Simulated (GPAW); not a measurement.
GaN (P6_3mc), treated twice.

The database entry behind the starting cell differs from later determinations by our own check (about 0.3 % short, ideal inner coordinate), so it need not match the best structure at ambient conditions.

```cif
data_structure
_symmetry_space_group_name_H-M 'P 1'
_symmetry_Int_Tables_number 1
_cell_length_a 3.1800
_cell_length_b 3.1800
_cell_length_c 5.1660
_cell_angle_alpha 90.000
_cell_angle_beta 90.000
_cell_angle_gamma 120.000
_cell_volume 45.24
loop_
_atom_site_label
_atom_site_type_symbol
_atom_site_fract_x
_atom_site_fract_y
_atom_site_fract_z
_atom_site_occupancy
Ga1 Ga 0.33333 0.66667 0.00000 1
Ga2 Ga 0.66667 0.33333 0.50000 1
N3 N 0.33333 0.66667 0.37500 1
N4 N 0.66667 0.33333 0.87500 1
```

The cell and positions come from the Crystallography Open Database and are kept as given unless a step says otherwise.

The first (GPAW, G0W0 on PBE, PAW, 6×6×4 mesh, 188 bands, screening to 150 eV, Godby-Needs plasmon pole) moved the gap on the mesh from 2.05 eV to 3.53 eV.

Q: What gap does the second give (GPAW, G0W0 with rALDA vertex on PBE, PAW, 6×6×4 mesh, 87 bands, screening to 90 eV, Godby-Needs plasmon pole)?

3.43 eV, that is −0.09 eV from the first. 

These stock PAW sets were not made for GW; the filled d or f shell of Ga lies in the frozen core, which bears on start and correction.

In the G0W0 with rALDA vertex run levels were corrected at 1 k point alone, so a gap called «on the mesh» is the least over those, and an edge elsewhere would be missed.

Measured cost of this study's runs, whether or not they are used above (GPAW, PBE, GaN, 4 atoms, k-mesh 6×6×4, cutoff 600 eV), all on 12 MPI ranks of Intel Xeon 6975P-C (Granite Rapids), shared host:

| run | bands | screening cutoff | frequencies | wall time |
| --- | --- | --- | --- | --- |
| states at fixed density | 198 | – | – | 10 s |
| GW | 188 | 150 eV | plasmon pole | 7.1 min |
| GW | 87 | 90 eV | plasmon pole | 79 s |

Each time is that of one step. Some steps read the files of earlier runs, which need not all be listed here.

[Paths, hosts, dates, memory and timing lines, banners, echoed tables and standing remarks are left out of the program output.]

[Logs are printed without paths, hosts, clocks, repeated set-up lines and the standing remarks that a program may print on its own settings, such as how far it seeks lower states.]

[Runs of the session that timed out or met a known fault of the program may be left out.]

[Hosts, paths, dates, database ids (printed as entryN), source tags and the programs' standing remarks are cut or masked in the printed files.]
